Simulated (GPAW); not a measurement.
# O K ELNES/XANES of Ca3GeO (Pm-3m) from DFT, part 3 of 3

What does one-electron theory with a core hole give for the O K edge of Ca3GeO (Pm-3m)?

GPAW 26.7.0; X-ray absorption from dipole matrix elements to empty bands, plane-wave PAW LDA.

So far. Step 5 (Spectrum with XCH, O atom 5): The total-energy difference is 535.37 eV. One term is added: -8.83 eV, since the hole is spin-paired here and a spin-polarised one costs that much less in the free atom (computed apart). The photon energy is then 526.54 eV. The functional leaves an error in such absolute values: in the free atom LDA prices this hole 4.1 eV below PBE (computed apart), and PBE is itself good to a few eV. Step 7 (Spectrum with XCH, O atom 5): Against the first run the r.m.s.

## 9. Spectrum with XCH, O atom 5

Another set-up is tried: k mesh of the field to 1×1×1.

File xas.py:

```python
import numpy as np
from ase import Atoms
from ase.parallel import parprint, paropen
from gpaw import GPAW, PW, FermiDirac, Mixer, MixerDif, setup_paths
from gpaw.test import gen
setup_paths.insert(0, '.')
gen('O', name='fch1s', xcname='LDA', corehole=(1, 0, 1), write_xml=True)
from gpaw.mpi import world
world.barrier()

atoms = Atoms('Ge2Ca6O2',
    cell=[[4.728, 0, 4.728],
     [0, 4.728, 4.728],
     [-4.728, 0, 4.728]],
    scaled_positions=[[0, 0, 0],
     [0.5, 0, 0.5],
     [0.5, 0, 0],
     [0, 0, 0.5],
     [0, 0.5, 0],
     [0.5, 0.5, 0.5],
     [0, 0.5, 0.5],
     [0.5, 0.5, 0],
     [0.25, 0.5, 0.75],
     [0.75, 0.5, 0.25]],
    pbc=True)
atoms.calc = calc = GPAW(legacy_gpaw=True, mode=PW(500), xc='LDA', setups={8: 'fch1s'},
    kpts={'size': (1, 1, 1), 'gamma': True}, occupations=FermiDirac(0.1),
    charge=-1, mixer=Mixer(0.1, 5, 50), maxiter=150,
    convergence={'density': 0.0001}, txt='scf.txt')
energy = atoms.get_potential_energy() + calc.get_reference_energy()
ef = calc.get_fermi_level()
out = dict(energy=energy, fermi=ef, forces=atoms.get_forces().tolist())
parprint(f'all-electron energy {energy:.4f} eV, Fermi level {ef:.4f} eV')
ev = np.array([[calc.get_eigenvalues(k, s) for k in range(len(calc.get_ibz_k_points()))] for s in range(calc.get_number_of_spins())])
out['homo'], out['lumo'], out['counts'] = ev[ev < ef].max(), ev[ev > ef].min(), sorted(set((ev < ef).sum((0, 2)).tolist()))
out['filled'] = (ev[:, 0] < ef).sum(1).tolist()

from ase.units import Ha
from gpaw.xas import dipole_matrix_elements
nb = int(calc.get_number_of_electrons() / 2) + 128
top, nb = nb, nb + 8 + nb // 12
nscf = calc.fixed_density(kpts={'size': (4, 4, 4), 'gamma': True}, nbands=nb,
    convergence={'bands': top, 'eigenstates': 1e-5}, maxiter=60, txt='nscf.txt')
cell = atoms.cell.array
ops = [cell.T @ U.T @ np.linalg.inv(cell.T) for U in nscf.wfs.kd.symmetry.op_scc]
E = np.arange(-6, 34, 0.1)
fwhm = np.interp(E, [4, 25], [0.9, 3.5])
Y, X, zero, highest = 0, 0, 1e9, 1e9
for spin in range(nscf.get_number_of_spins()):
    wfs = nscf.wfs
    A = dipole_matrix_elements(wfs.setups[8])
    eps = np.zeros((wfs.kd.nibzkpts, nb))
    d = np.zeros((3, A.shape[1], wfs.kd.nibzkpts, nb), complex)
    for kpt in wfs.kpt_u:
        if kpt.s == spin and 8 in kpt.P_ani:
            eps[kpt.k] = kpt.eps_n * Ha
            d[:, :, kpt.k] = (kpt.weight * wfs.nspins / 2) ** 0.5 * np.inner(A, kpt.P_ani[8])
    world.sum(eps)
    world.sum(d)
    T = np.einsum('amkn,bmkn->abkn', d, d.conj()).real
    T = sum(np.einsum('ai,ijkn,bj->abkn', R, T, R) for R in ops) / len(ops)
    empty = eps > ef
    zero, highest = min(zero, eps[empty].min()), min(highest, eps[:, top - 1].min())
    lines = [(eps, T, empty)] if spin == 0 else lines + [(eps, T, empty)]
for eps, T, empty in lines:
    f = np.einsum('aakn->akn', T).reshape(3, -1)
    x = eps.ravel() - zero
    w = np.interp(x, E, fwhm) / 2.35482
    g = np.exp(-0.5 * ((E[:, None] - x) / w) ** 2) / (w * (2 * np.pi) ** 0.5)
    Y = Y + (f * empty.ravel()) @ g.T
    X = X + (f * ~empty.ravel()) @ g.T
out.update(E=E.round(2).tolist(), xas=Y.tolist(), xes=X.tolist(), zero=zero, valid=highest - zero, nk=len(eps), nb=nb)
for i in range(0, len(E), 10):
    parprint(f'{E[i]:7.2f}', *(f'{v:10.3e}' for v in Y[:, i]))
import json
with paropen('out.json', 'w') as f:
    json.dump(out, f)
```

Launch:

```bash
OMP_NUM_THREADS=1 mpirun -n 4 gpaw python xas.py
```

Numbers of over 12 decimals in the logs are rounded to 6 here.

The program printed:

```text
Input parameters:
  charge: -1
  convergence: {density: 0.0001}
  kpts: {gamma: True,
         size: (1, 1, 1)}
  maxiter: 150
  mixer: {backend: pulay,
          beta: 0.1,
          method: separate,
          nmaxold: 5,
          weight: 50}
  mode: {ecut: 500.0,
         name: pw}
  occupations: {fixmagmom: False,
                name: fermi-dirac,
                width: 0.1}
  setups: {8: fch1s}

Initialize ...

[...]
2s:      -1.594915    -1.596334
2p:      -1.067100    -1.073375
*d:                   -0.060686
*f:                   -0.013559
-------------------------------
all-electron energy -228397.4643 eV, Fermi level 6.4517 eV
  -6.00  1.485e-63  1.485e-63  1.485e-63
  -5.00  1.140e-46  1.140e-46  1.140e-46
  -4.00  9.417e-33  9.417e-33  9.417e-33
  -3.00  8.571e-22  8.571e-22  8.571e-22
[...]
32.00  4.583e-05  4.583e-05  4.583e-05
  33.00  3.944e-05  3.944e-05  3.944e-05
[key lines of the parts left out:]
Converged after 17 iterations.
Dipole moment: (-0.313529, -0.000000, 0.000000) |e|*Ang
Free energy:    -58.520702
Fermi level: 6.45168
```

The job ended after 43 s (4 MPI ranks of Arm Neoverse V2, shared host; peak memory 0.33 GiB; 2.9 min of CPU time).

The run finished. A setting was moved off its sound value on purpose, so it serves as a test and not as the result.

The fault put into the input: the field is made at the zone centre alone.

This run also has another mesh (4×4×4 against 7×7×7), so the 14 % r.m.s. difference can't be laid on the changed setting alone. The highest intensity below 16 eV goes from 4.0 eV (2.90) to 4.2 eV (2.91).

| E (eV) | first run | this run |
| --- | --- | --- |
| -2.0 | 0.00 | 0.00 |
| -0.5 | 0.09 | 0.02 |
| 1.0 | 1.91 | 1.89 |
| 2.5 | 0.84 | 0.98 |
| 4.0 | 2.90 | 2.84 |
| 5.5 | 0.96 | 1.22 |
| 7.0 | 1.18 | 1.13 |
| 8.5 | 0.28 | 0.37 |
| 10.0 | 0.46 | 0.41 |
| 11.5 | 0.65 | 0.61 |
| 13.0 | 0.89 | 0.87 |
| 14.5 | 0.99 | 1.02 |
| 16.0 | 0.78 | 0.80 |
| 17.5 | 0.71 | 0.72 |
| 19.0 | 0.81 | 0.79 |
| 20.5 | 1.05 | 1.02 |
| 22.0 | 1.07 | 1.08 |
| 23.5 | 1.01 | 1.01 |
| 25.0 | 0.90 | 0.92 |
| 26.5 | 0.85 | 0.85 |

## 10. What the core hole does

Both curves are counted from their own zero, so only the shift of weight within the empty states shows.

| E (eV) | no hole | XCH |
| --- | --- | --- |
| -2.0 | 0.00 | 0.00 |
| -1.0 | 0.00 | 0.00 |
| 0.0 | 0.01 | 0.67 |
| 1.0 | 0.69 | 1.91 |
| 2.0 | 1.49 | 1.23 |
| 3.0 | 1.10 | 1.07 |
| 4.0 | 0.82 | 2.90 |
| 5.0 | 2.50 | 1.81 |
| 6.0 | 2.53 | 0.65 |
| 7.0 | 1.29 | 1.18 |
| 8.0 | 1.63 | 0.45 |
| 9.0 | 0.74 | 0.29 |
| 10.0 | 0.39 | 0.46 |
| 11.0 | 0.45 | 0.59 |
| 12.0 | 0.54 | 0.71 |
| 13.0 | 0.69 | 0.89 |
| 14.0 | 0.85 | 1.01 |
| 15.0 | 0.94 | 0.92 |
| 16.0 | 0.84 | 0.78 |
| 17.0 | 0.69 | 0.72 |
| 18.0 | 0.66 | 0.72 |
| 19.0 | 0.69 | 0.81 |
| 20.0 | 0.72 | 0.98 |
| 21.0 | 0.82 | 1.08 |
| 22.0 | 0.90 | 1.07 |
| 23.0 | 0.91 | 1.04 |
| 24.0 | 0.92 | 0.98 |
| 25.0 | 0.93 | 0.90 |
| 26.0 | 0.90 | 0.86 |

With each curve scaled to its own mean, the area from −2 to 6 eV with the hole is 9.8 against 8.0, and the centre of weight from −1 to 20 eV moves by -0.4 eV: the hole pulls the absorber's empty states down.

## 11. Results

```
absorber and edge                               : O K, atom 5 of the ground-state input (counted from 1)
surroundings                                    : 6 Ca at 2.36 Å (octahedral, site symmetry m-3m)
highest intensity below 16 eV                   : 4.0 eV above the zero, height 2.90
photon energy of the zero, with the added terms : 526.5 eV (raw 535.4 eV; LDA puts this hole about 4 eV below PBE, itself good to a few eV)
```

What this shows: The O K edge of atom 5, with 6 Ca at 2.36 Å (octahedral, site symmetry m-3m), has its highest intensity of the first 16 eV at 4.0 eV above the zero, near 531 eV in photon energy (LDA puts this hole about 4 eV below PBE, itself good to a few eV), 2.9 times the mean level of the first 20 eV (Gaussian full width 0.9 eV up to 4 eV, rising linearly to 3.5 eV at 25 eV). With each curve scaled to its own mean, the area from −2 to 6 eV with the hole is 9.8 against 8.0, and the centre of weight from −1 to 20 eV moves by -0.4 eV: the hole pulls the absorber's empty states down. Changing the supercell atoms from 10 to 5 alters the shape by 33 % r.m.s., so the choice matters here. The unit cell's mesh shows no gap over 0.35 eV. That is right for a metallic compound; for a small-gap or correlated insulator it would be the fault of the functional or of the assumed magnetic order, and the hole would be screened too well. Lifetime broadening is put in by hand, and intensities beyond about 20 eV depend on it and on the partial waves. The structure is a published determination, not relaxed.

[Banner, clock and machine lines of the logs are left out without a mark of their own.]

[Logs are printed without paths, hosts, clocks, repeated set-up lines and the standing remarks that a program may print on its own settings, such as how far it seeks lower states.]

[Hosts, paths, dates, database ids (printed as entryN), source tags and the programs' standing remarks are cut or masked in the printed files.]

[Lists of maxima count a maximum above −3 eV only where it reaches 4 % of the highest in the window and stands out from its surroundings by 2 % of it (1.5 % where it reaches 55 %); shoulders and weaker maxima are passed over, and of the rest the first, up to two pre-edge ones and the few strongest are named.]
